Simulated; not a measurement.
# FeNi3: which magnetic order is lowest, part 2 of 2

A self-consistent run ends on one state, which hangs on the start. Several orders of FeNi3 are therefore started and their energies compared.

Plane-wave spin-polarised DFT; first run at PBEsol; each input names its own settings.

So far, largest site moment (μB): step 2 (order 1, typed as ferro ++++) 2.50; step 3 (order 2, typed as antiferro q=(0,0,1/2) +−+−+−+−) 2.19; step 4 (run 3 (antiferro q=(1/2,1/2,1/2) +−−++−+−)) 2.51; step 5 (start 4: antiferro q=(0,1/2,1/2) +−+−+−+−) 2.22.

### 6. Start 5: antiferro q=(1/2,1/2,1/2) +−+−+−+−

Level of this step: PBEsol; plane-wave spin-polarised DFT, collinear, default PAW files, self-consistent single point.

This order needs a doubled cell of 8 atoms.

input.yaml

```yaml
crystal:
  lattice:
    - [2.4987419406, 1.442649332, 16.3441501958]
    - [0.0, 1.442649332, 16.3441501958]
    - [1.2493709703, -0.7213246661, 16.3441501958]
  atoms:
    - { symbol: Fe, position: [0.0, 0.0, 0.0], spin: 2.8 }
    - { symbol: Fe, position: [0.5, 0.0, 0.0], spin: -2.8 }
    - { symbol: Ni, position: [0.874845, 0.25031, 0.25031], spin: 1.0 }
    - { symbol: Ni, position: [0.374845, 0.25031, 0.25031], spin: -1.0 }
    - { symbol: Ni, position: [0.75, 0.5, 0.5], spin: 1.0 }
    - { symbol: Ni, position: [0.25, 0.5, 0.5], spin: -1.0 }
    - { symbol: Ni, position: [0.625155, 0.74969, 0.74969], spin: 1.0 }
    - { symbol: Ni, position: [0.125155, 0.74969, 0.74969], spin: -1.0 }
magnetization:
  spin_polarized: true
kpoints:
  mp_grid: { grid: [8, 16, 16] }
hamiltonian:
  xc: pbesol
scf:
  occupations: { method: fermi_dirac, width: 0.1 }
  lower_state_search: "off"
checkpoint:
  write: ground.run
  compress: false
  write_wavefunctions: false
  write_every: 100000
```

Command:

```bash
> dft run input.yaml --threads 4 --pin off --max-ram 8192MiB --backend cpu --events-out ev --progress --plain --runs-dir out
```

Numbers of over 12 decimals in the logs are rounded to 6 here.

Output:

```text
[...]
Crystal: 8 atoms, lattice volume = 88.376 Å³
Basis set: ecut = 420 eV, 1693 PW (Γ), FFT grids on a1−a3, a2−a3, a3
Bands: 91, of which v1, the nominal top of the filled ones, is band 70 counted from 1 (69 counted from 0)
Symmetry: 6 space group operations
[...]
k-points: 213 of 2048 (time reversal used)
[...]
Per-site moments (μB) at R_I (Å): [(2.507459, 1.029117), (-2.507459, 1.029117), (-0.679128, 1.029117), (0.679128, 1.029117), (0.284867, 1.030731), (-0.284867, 1.030731), (0.626834, 1.029117), (-0.626834, 1.029117)]
Free energy (F): -43727.556580 eV
[...]
Internal energy: -43727.194416 eV  (E = F + TS)
E sigma→0 (E₀):  -43727.375498 eV
Entropy (-TS):   -0.362164 eV (-45.270 meV/atom)
Fermi energy:    18.010295 eV
[...]
[key lines of the parts left out:]
SCF converged after 31 iterations
Magnetization: 0.0000 μB (70.0000 up, 70.0000 down)
```

Elapsed: 2.2 min, on 4 threads of Intel Xeon at 2.70GHz, shared host; peak memory 1.9 GiB; 8.6 min of CPU time.

The run ends antiferromagnetic, with moments up to 2.51 μB; some typed moments turned over, 10.7 meV an atom above the first run in free energy.

### 7. Order 6, typed as antiferro q=(0,1/2,1/2) +−+−−++−

This order needs a doubled cell of 8 atoms.

input.yaml, the sections that differ from step 6:

```yaml
crystal:
  lattice:
    - [1.2493709703, 0.721324666, 8.1720750979]
    - [-2.4987419406, 1.442649332, 16.3441501958]
    - [-1.2493709703, -0.7213246661, 16.3441501958]
  atoms:
    - { symbol: Fe, position: [0.0, 0.0, 0.0], spin: 2.8 }
    - { symbol: Fe, position: [0.0, 0.5, 0.0], spin: -2.8 }
    - { symbol: Ni, position: [0.25031, 0.0, 0.25031], spin: 1.0 }
    - { symbol: Ni, position: [0.25031, 0.5, 0.25031], spin: -1.0 }
    - { symbol: Ni, position: [0.5, 0.0, 0.5], spin: -1.0 }
    - { symbol: Ni, position: [0.5, 0.5, 0.5], spin: 1.0 }
    - { symbol: Ni, position: [0.74969, 0.0, 0.74969], spin: 1.0 }
    - { symbol: Ni, position: [0.74969, 0.5, 0.74969], spin: -1.0 }
kpoints:
  mp_grid: { grid: [16, 8, 16] }
# magnetization, hamiltonian, scf, checkpoint: as in step 6
```

Output:

```text
[...]
Crystal: 8 atoms, lattice volume = 88.376 Å³
Basis set: ecut = 420 eV, 1713 PW (Γ), FFT grids on a1, a2−a3, −2a1+a3
Bands: 91, of which v1, the nominal top of the filled ones, is band 70 counted from 1 (69 counted from 0)
Symmetry: 4 space group operations
[...]
k-points: 586 of 2048
[...]
Starting moments: Σ|m| = 11.6 μB on 8 of 8 sites
[...]
Per-site moments (μB) at R_I (Å): [(2.220685, 1.029117), (-2.220685, 1.029117), (-0.094283, 1.029117), (0.094283, 1.029117), (-0.210336, 1.030731), (0.210336, 1.030731), (-0.094283, 1.029117), (0.094283, 1.029117)]
Free energy (F): -43727.259961 eV
[...]
Internal energy: -43726.781837 eV  (E = F + TS)
E sigma→0 (E₀):  -43727.020899 eV
Entropy (-TS):   -0.478124 eV (-59.766 meV/atom)
Fermi energy:    18.004607 eV
[...]
[key lines of the parts left out:]
SCF converged after 28 iterations
Magnetization: 0.0000 μB (70.0000 up, 70.0000 down)
```

It took 3.4 min on 4 threads; peak memory 4.5 GiB.

The run ends antiferromagnetic, with moments up to 2.22 μB; some typed moments fell under 0.15 μB, 47.8 meV an atom above the first run in free energy.

### 8. The states side by side

Lowest of the starts tried; no proof of the ground state; «order kept» is no where a typed moment turned over or fell under 0.15 μB. Ranking, by row:

| typed order | final state | order kept | energy over the lowest (meV an atom) | energy (meV a magnetic atom) | largest moment (μB) | net moment (μB a cell) | atoms |
| --- | --- | --- | --- | --- | --- | --- | --- |
| ferro ++++ | ferromagnetic | yes | 0 | 0 | 2.502 | 4.371 | 4 |
| antiferro q=(1/2,1/2,1/2) +--++-+- | antiferromagnetic | yes | 10.7 | 10.7 | 2.507 | 0 | 8 |
| antiferro q=(1/2,1/2,1/2) +-+-+-+- | antiferromagnetic | no | 10.7 | 10.7 | 2.507 | 0 | 8 |
| antiferro q=(0,1/2,1/2) +-+--++- | antiferromagnetic | no | 47.77 | 47.77 | 2.221 | 0 | 8 |
| antiferro q=(0,1/2,1/2) +-+-+-+- | antiferromagnetic | no | 47.77 | 47.77 | 2.221 | 0 | 8 |
| antiferro q=(0,0,1/2) +-+-+-+- | antiferromagnetic | no | 51.96 | 51.96 | 2.194 | 0 | 8 |

### 9. Summary of results

| Item | Value |
| --- | --- |
| lowest state found | ferromagnetic (typed ferro ++++) |
| largest site moment in that state | 2.50 μB |
| net moment a cell in that state | 4.37 μB |
| next state | antiferromagnetic, 10.7 meV a magnetic atom higher |

Of the runs that finished, the ferromagnetic state from the start «ferro ++++» lies lowest, with moments up to 2.50 μB, 11 meV a magnetic atom below the next, an antiferromagnetic state. 4 of 6 starts lost or turned typed moments, so their energies belong to the state reached, not the one typed. These are free energies at a smearing of 0.1 eV; extrapolated to zero width the step to the next state is 13.0 meV a magnetic atom.

To bear in mind: Only free energies at a smearing of 0.1 eV are compared; with states at the Fermi level the differences shift at zero width. Only 4 distinct collinear end states were compared; further patterns, canted and longer-period orders are not in the ranking. The cell is a computed entry of a database, at its computed volume; whether it is the phase that this substance takes at low temperature was not checked, so the results belong to this structure alone. The program's own search for lower states was off in the run that this rests on.

[Logs and program files are shortened in this print: banners, set-up blocks, solver, clock and traceback lines can be left out without a mark of their own.]

[Logs are printed without paths, hosts, clocks, repeated set-up lines and the standing remarks that a program may print on its own settings, such as how far it seeks lower states.]

[Hosts, paths, dates, database ids (printed as entryN), source tags and the programs' standing remarks are cut or masked in the printed files.]

[Where a cell is said to come from a database of computed structures, the database is the Materials Project.]
